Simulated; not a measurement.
# The vacancy V_N in GaN (F-43m) at charge +3, part 2 of 2

How does the lattice of GaN (F-43m) respond to V_N at charge +3, and which states lie at the filling edge? The model is a cell of 36 host atoms with 1 N taken out.

Plane-wave PAW DFT, r2SCAN; relaxation and single points of a defect supercell at fixed charge in a uniform background.

So far: The structure; Relaxing the atoms, r2SCAN.

## 2. Relaxing the atoms, r2SCAN (continued)

Level of this step: plane-wave PAW DFT, r2SCAN; relaxation of all atoms of a defect supercell at fixed charge in a uniform background; PAW set soft_1.

Step by step:

```csv
step,energy less that of the first step (eV),largest force component (eV/Å)
1,0.0000,1.4030
2,-0.5501,0.8424
3,-0.8016,0.1326
4,-0.8036,0.2047
5,-0.8533,0.6776
6,-0.8268,0.9983
7,-1.1076,0.3522
8,-1.1425,0.1701
9,-1.1492,0.0523
10,-1.1503,0.0140
```

Relaxation step 6 was tried and not accepted.

The atoms that moved most (Å, from the sites as typed, ahead of the random displacement, the mean shift of all atoms taken out):

```csv
atom,dx,dy,dz,length
Ga28,0.103,0.114,-0.123,0.197
Ga32,0.102,-0.122,0.114,0.196
Ga9,-0.111,0.080,0.080,0.159
Ga27,-0.091,-0.076,-0.076,0.140
Ga30,0.007,-0.018,0.010,0.022
Ga23,0.007,0.010,-0.018,0.022
N26,0.005,0.008,0.018,0.020
N22,0.005,0.018,0.008,0.020
```

The relaxed structure:

```xyz
35
Lattice="0.0000 4.4982 4.4982 6.7473 0.0000 6.7473 6.7473 6.7473 0.0000" Properties=species:S:1:pos:R:3 pbc="T T T"
Ga    0.0211    0.0020    0.0090
N     1.1288    1.1274    1.1343
Ga    2.2517    2.2397    0.0118
N     3.3817    3.3722    1.1181
Ga    4.5056    4.5142   -0.0009
N     5.6188    5.6285    1.1290
Ga    2.2516    0.0050    2.2466
N     3.3814    1.1112    3.3794
Ga    4.3914    2.3300    2.3370
N     5.6304    3.3687    3.3757
Ga    6.7552    4.5102    2.2413
N     7.8648    5.6111    3.3842
Ga    4.5056   -0.0079    4.5211
N     5.6188    1.1219    5.6355
Ga    6.7555    2.2343    4.5172
N     7.8650    3.3771    5.6182
Ga    9.0128    4.5007    4.5077
N    10.1189    5.6223    5.6294
Ga    0.0093    2.2506    2.2573
N     1.1366    3.3778    3.3846
Ga    2.2524    4.5044    2.2612
N     3.3838    5.6410    3.3895
Ga    4.5099    6.7584    2.2390
N     5.6150    7.8760    3.3818
Ga    2.2523    2.2546    4.5114
N     3.3838    3.3827    5.6479
Ga    4.4122    4.4234    4.4302
Ga    6.8546    6.8623    4.3832
N     7.8697    7.8682    5.6365
Ga    4.5099    2.2320    6.7652
N     5.6150    3.3749    7.8828
Ga    6.8544    4.3765    6.8690
N     7.8698    5.6295    7.8751
Ga    9.0194    6.7422    6.7491
N    10.1099    7.8733    7.8803
```

The largest force component ends at 0.0140 eV/Å, within the tolerance of 0.02 eV/Å. The energy fell by 1.15 eV, counted from the randomly displaced start.

Neighbours of the ideal centre at the end:

```csv
atom,distance (Å)
Ga27,2.080
Ga9,2.107
Ga28,2.143
Ga32,2.150
N22,3.162
N26,3.167
N12,3.168
N16,3.173
N4,3.174
N29,3.177
N24,3.178
N10,3.179
N8,3.179
N33,3.182
N31,3.188
```

## 3. Single point

Defect states can disperse in a cell of this size, so the energy is taken again at a 2×2×2 shifted mesh, on the relaxed structure. This run also reports how far each state near the gap is spread, and the spin density at the nuclei.

The sampling is now a 2×2×2 shifted mesh.

The input, qp3_M2.point/input.yaml:

```yaml
crystal:
  checkpoint: "../qp3_M2.relax.run"
  host: checkpoint
total_charge: 3
basis:
  ecutwfc: 500
  xc_grid: 2
hamiltonian:
  xc: r2scan
  pseudopotentials: { kind: paw, paw: { folder: soft_1 } }
kpoints:
  mp_grid: { grid: [2, 2, 2], shift: [0.5, 0.5, 0.5] }
magnetization:
  spin_polarized: true
  initial_magnetization: 2
  spin_locking: { lock_magnetization: hard }
scf:
  occupations: { method: fermi_dirac, width: 0.01 }
  max_iter: 100
output:
  forces: true
  eigenvalues: true
  charged_corrections:
    epsilon: 6.0
    static_epsilon: 10.56
    defect_position: [0.625, 0.416667, 0.416667]
  eigenstates: { localisation: true }
  populations: true
  efg: {}
checkpoint:
  read: "../qp3_M2.relax.run"
  write: "../qp3_M2.point.run"
  compress: false
  write_wavefunctions: false
  write_every: 100000
```

Command:

```sh
> dft run input.yaml --threads 4 --pin off --max-ram 7536MiB --backend cpu --events-out ev --progress --plain --runs-dir out
```

Numbers of over 12 decimals in the logs are rounded to 6 here.

Output:

```text
[...]
crystal.checkpoint: the structure is that of <dir>, a `relax` run, at its step 10: its result, under r2scan at a charge of 3 e; 35 atoms read, 0 with a starting moment; crystal.structure_sha256 for this input is
[...]
Crystal: 35 atoms, lattice volume = 409.569 Å³
Basis set: ecut = 500 eV, 10411 PW (Γ), exchange–correlation on 96×144×144 points (8 copies of the dense FFT grid, shifted against one another)
Bands: 194, of which v1, the nominal top of the filled ones, is band 158 counted from 1 (157 counted from 0)
Symmetry: 1 space group operations
[...]
k-points: 4 of 8 (time reversal used)
[...]
Stability of the state it starts from, as read at its close in the collinear treatment: not read, because the mixer in use, unlike msr1, does not test its closes by its own steps (another_mixer); its run was given moments
Starting moments: Σ|m| = 2 μB on 35 of 35 sites; this step starts from the density that it was given
[...]
SCF iter  12: F=-74816.284500 eV  HF=-74816.284500 eV  |F-HF|=5.62e-9  |Δ(HF+E_count)|=   2.69e-8  Δρ=1.57e-6 (↑1.51e-6 ↓1.57e-6)  dr2=2.15e-8  dr2_τ=1.69e-10  dr2_m=1.34e-10  M=2.000 μB ∫|m|=2.221 μB  ethr=1.59e-11  ⟨swp⟩=3.0  Hψ=4068  notcnv=0
SCF 1 converged in 12 iterations: F = -74816.284500 eV  dr2 = 2.15e-8
[...]
this state was not tested for a lower state beside it, because the mixer in use, unlike msr1, does not test its closes by its own steps (another_mixer; see scf.mixing.algorithm and scf.lower_state_search)
SCF converged after 12 iterations
Magnetization: 2.0000 μB (159.0000 up, 157.0000 down)
Absolute magnetization: 2.2251 μB (∫|ρ↑−ρ↓|, with the PAW one-centre terms)
[...]
Per-site moments (μB) at R_I (Å): [(0.00343157, 0.799851), (0.068155, 0.799612), (0.0025795, 0.797771), [... 32 left out ...]
Free energy (F): -74816.284500 eV
[...]
Internal energy: -74816.284499 eV  (E = F + TS)
E sigma→0 (E₀):  -74816.284500 eV
Entropy (-TS):   -0.000001 eV (-0.000 meV/atom)
Fermi energy:    9.083149 (↑ 10.858543, ↓ 8.766003) eV
[...]
--- Forces (eV/Å), atoms counted from 1 ---
  atom   1  Ga    -0.26242472     0.04551610     0.04507558
  atom   2  N     -0.07048368     0.00829127     0.00758192
  [... 1 atom left out ...]
  atom   4  N     -0.05768271     0.05311686    -0.03825924
  [... 4 atoms left out ...]
  atom   9  Ga     0.11826720     0.02827052     0.03079814
  [... 2 atoms left out ...]
  atom  12  N      0.06874342     0.01912025    -0.08648919
  [... 3 atoms left out ...]
  atom  16  N      0.06687686    -0.08423131     0.01820619
  [... 5 atoms left out ...]
  atom  22  N      0.03782385    -0.04393032    -0.15011274
  [... 3 atoms left out ...]
  atom  26  N      0.03841031    -0.15071111    -0.04373028
  atom  27  Ga     0.05359578    -0.02902238    -0.02760730
  atom  28  Ga     0.14938725    -0.04648843     0.12339133
  atom  29  N      0.03032166    -0.03719516    -0.01433884
  [... 2 atoms left out ...]
  atom  32  Ga     0.15062372     0.12264723    -0.04608943
  [... 3 atoms left out ...]
  max |Σ_I F_I| component: 4.08e-3 eV/Å
--- PAW observables at the nuclei: V_zz in 10²¹ V/m², potentials from the cell's mean, atoms counted from 1 ---
  [... 6 lines on atoms farther from the defect left out ...]
  atom   4  N  V_zz =    +1.147897   η = 0.6928   by run symmetry: allowed
            electrostatic potential = -517.321585 V   contact ρ = 1412.765129 e/Å³   contact ρ_s (e/Å³): all electrons +0.097483, valence +0.188874
  [... 8 lines on atoms farther from the defect left out ...]
  atom   9  Ga V_zz =   +19.613864   η = 0.1408   by run symmetry: allowed
[...]
atom  12  N  V_zz =    +1.285134   η = 0.3803   by run symmetry: allowed
[...]
atom  16  N  V_zz =    +1.285801   η = 0.3786   by run symmetry: allowed
[...]
atom  22  N  V_zz =    +1.055004   η = 0.0240   by run symmetry: allowed
[...]
atom  26  N  V_zz =    +1.054618   η = 0.0241   by run symmetry: allowed
[...]
atom  27  Ga V_zz =   +18.587518   η = 0.1105   by run symmetry: allowed
[...]
atom  28  Ga V_zz =   +21.448602   η = 0.0341   by run symmetry: allowed
[...]
atom  29  N  V_zz =    +0.993959   η = 0.1814   by run symmetry: allowed
[...]
atom  32  Ga V_zz =   +21.434986   η = 0.0343   by run symmetry: allowed
[...]
--- Charged-cell corrections in eV (Makov–Payne, q = +3.000 e, ε = 6.000 of the electrons, 10.560 with the ions) ---
[...]
E_corr1          = +4.078167  (monopole, q²α_M/2εL)
  F Makov-Payne    = n/a  (the rows are of the electrons' constant alone; dft place-levels tells what screens the charge)
[...]
--- Band table (eV; the first three rows and the last of 8) ---
[...]
[... further k-points left out ...]
--- Löwdin populations: 35 sites ---
  site symbol       q [e]    m [muB]
     0     Ga     12.1038    -0.0152
     1      N      5.7394     0.0908
  [... 1 atom left out ...]
     3      N      5.7368     0.0814
  [... 4 atoms left out ...]
     8     Ga     12.1777     0.1630
  [... 2 atoms left out ...]
    11      N      5.7380     0.0763
  [... 3 atoms left out ...]
    15      N      5.7380     0.0763
  [... 5 atoms left out ...]
    21      N      5.7323     0.0922
  [... 3 atoms left out ...]
    25      N      5.7323     0.0923
    26     Ga     12.1853     0.1788
    27     Ga     12.1511     0.1176
    28      N      5.7339     0.0863
  [... 2 atoms left out ...]
    31     Ga     12.1512     0.1178
  [... 3 atoms left out ...]
  spilling = 0.001541 (of n_electrons = 316.000000)
```

Wall time 1.7 min (4 threads of Arm Neoverse V1, shared host); peak memory 2.5 GiB.

Under r2SCAN at a 2×2×2 shifted mesh the largest force component on this structure is 0.26 eV/Å, so it isn't at rest in these settings.

From eigenstates.tsv, first k-point; energies on the run's zero. The participation number counts the atoms that a state is spread over, of 35; bands count from 0.

```csv
spin,band,energy (eV),occupation,participation,largest share on,share
down,150,7.963,1.00,18.2,N10,0.13
down,151,8.027,1.00,18.6,N2,0.10
down,152,8.193,1.00,21.0,N12,0.08
down,153,8.376,1.00,19.7,N6,0.09
down,154,8.386,1.00,18.2,N2,0.10
down,155,8.545,1.00,19.9,N2,0.09
down,156,8.898,0.00,19.9,N6,0.08
down,157,9.079,0.00,18.1,N6,0.11
down,158,9.896,0.00,11.4,Ga27,0.16
down,159,12.640,0.00,30.1,Ga9,0.06
down,160,13.040,0.00,13.5,Ga9,0.19
up,153,8.195,1.00,20.2,N14,0.09
up,154,8.198,1.00,18.0,N18,0.10
up,155,8.395,1.00,19.6,N2,0.09
up,156,8.673,1.00,20.3,N6,0.08
up,157,8.908,1.00,18.4,N6,0.10
up,158,9.003,1.00,13.3,Ga27,0.14
up,159,12.384,0.00,20.1,Ga9,0.12
up,160,12.757,0.00,16.4,Ga9,0.15
up,161,13.046,0.00,12.7,Ga27,0.20
up,162,13.116,0.00,8.5,Ga28,0.22
up,163,14.297,0.00,25.3,Ga27,0.08
```

Under r2SCAN at the first k-point of a 2×2×2 shifted mesh, the highest filled state is spin up, spread over 13 of 35 atoms, and the lowest empty one, 0.11 eV below it, is spin down, spread over 20 of 35 atoms.

Valence electrons by atom (Löwdin), nearest atoms first, with the excess over far atoms of the same element, which can also hold differences between inequivalent host sites (the log counts sites from 0):

```csv
atom,distance from the centre (Å),electrons,excess
Ga27,2.08,12.185,0.089
Ga9,2.11,12.178,0.081
Ga28,2.14,12.151,0.055
Ga32,2.15,12.151,0.055
N22,3.16,5.732,-0.004
N26,3.17,5.732,-0.004
N12,3.17,5.738,0.002
N16,3.17,5.738,0.002
```

The largest moments in the atoms' spheres: N14 0.09, N6 0.09, N35 0.07, N26 0.07, N22 0.07, N18 0.07 μB.

Contact couplings A = (2/3) μ0 ge μB gN μN ρs / (2S h), for each element's most abundant magnetic isotope:

```csv
atom,isotope,distance from the centre (Å),contact spin density (e/Å³),A (MHz)
Ga27,69Ga,2.08,1.11,88.5
Ga9,69Ga,2.11,0.754,60.1
Ga1,69Ga,5.82,-0.690,-55.0
Ga30,69Ga,3.75,-0.575,-45.8
Ga23,69Ga,3.74,-0.575,-45.8
Ga34,69Ga,3.75,-0.544,-43.3
Ga13,69Ga,3.75,-0.538,-42.9
Ga5,69Ga,3.74,-0.538,-42.9
Ga17,69Ga,3.74,-0.532,-42.4
Ga15,69Ga,3.74,-0.442,-35.3
```

From the caveats of place-levels on the r2SCAN run of this state at a 2×2×2 shifted mesh, each cut to its opening words:

- charge +3 (2 μB): it parts from the run at its places by a charge that spreads by about 1.9 Å along one vector (1.3 Å or more is wide), by its potential at epsilon 6, taken for [...]
- charge +3 (2 μB): a band-filling correction moves a carrier to the host's band edge, which changes its energy by -1.129 eV
- charge +3 (2 μB): its alignment with the host at atomic sites is doubtful: the mean over the far sites moves by +0.1441 eV from their farther parts to their nearer, more than [...]
- charge +3 (2 μB): the host's ions (past the first shell or, of a walk that freed a part, those that it held) aren't shown at rest: they stand up to 0.022 Å off their sites, 0.23 [...]
- charge +3 (2 μB): its moments are held at its close (magnetization.spin_locking), by a field of 0.259 eV a Bohr magneton, and its energy and levels are of the state that this [...]
- charge +3 (2 μB): flagged: stability check not made

## 4. Summary of results

| Quantity | Value |
| --- | --- |
| charge | +3 |
| total moment | 2.00 μB, locked in the input |
| energy gained in the first finished relaxation of this state as set up | 1.15 eV, from the randomly displaced start |
| largest displacement from the ideal sites | 0.20 Å |
| atoms nearest to the centre | Ga 2.08, Ga 2.11, Ga 2.14, Ga 2.15, N 3.16, N 3.17, N 3.17, N 3.17, N 3.17, N 3.18, N 3.18, N 3.18, N 3.18, N 3.18 Å |
| highest filled state at the first k-point | spin up, spread over 13 of 35 atoms |
| lowest empty state at the first k-point | 0.11 eV below it, spin down, spread over 20 of 35 atoms |
| largest moment in an atom's sphere | 0.09 μB on N14; 1 other comes within a tenth of that |

What this shows: At charge +3 the cell relaxes by 1.15 eV from its start (a figure that depends in part on that start) in its first finished relaxation; after the last one (r2SCAN) atoms stand up to 0.20 Å from the ideal sites; at the first k-point the highest filled state is spread over 13 of 35 atoms and the lowest empty one lies 0.11 eV below it. place-levels (r2SCAN) holds charge +3 at 2 μB (lowest) and 0 μB (0.54 eV over the lowest), and puts (+3/+2) at -0.14 eV (with band filling) above the valence top, with a gap of 2.16 eV. The energy fell by 1.150 eV from the randomly displaced start; against the sites as typed, Ga28 ends farthest off, by 0.20 Å, once the mean shift is taken out. Against a neutral run at the same places, place-levels reads the difference in charge as wide (1.93 Å where it is widest against the cell, wide from 1.35 Å); the carrier so read can be that of either run. Under r2SCAN at a 2×2×2 shifted mesh, the place-levels run that reads this state adds a band-filling term of -1.13 eV, which it does where it finds carriers beyond a band edge of the host. Under r2SCAN the spin or a carrier reads as spread out; as far as it is, those hyperfine couplings shrink as the cell grows and aren't those of a centre alone. Keep in mind: the images are only 6.4 Å apart; r2SCAN makes the gap too small and tends to spread out bound carriers; force components of up to 0.26 eV/Å remain in a run at the final settings.

[Logs are printed without paths, hosts, clocks, repeated set-up lines and the standing remarks that a program may print on its own settings, such as how far it seeks lower states.]

[Hosts, paths, dates, database ids (printed as entryN), source tags and the programs' standing remarks are cut or masked in the printed files.]

[A defect's name tells the site on which it was built; relaxed atoms can leave that site.]

[For some hosts the program warned that the k-mesh of the response run may be too coarse for force constants and the static dielectric constant; such warnings are not shown here.]
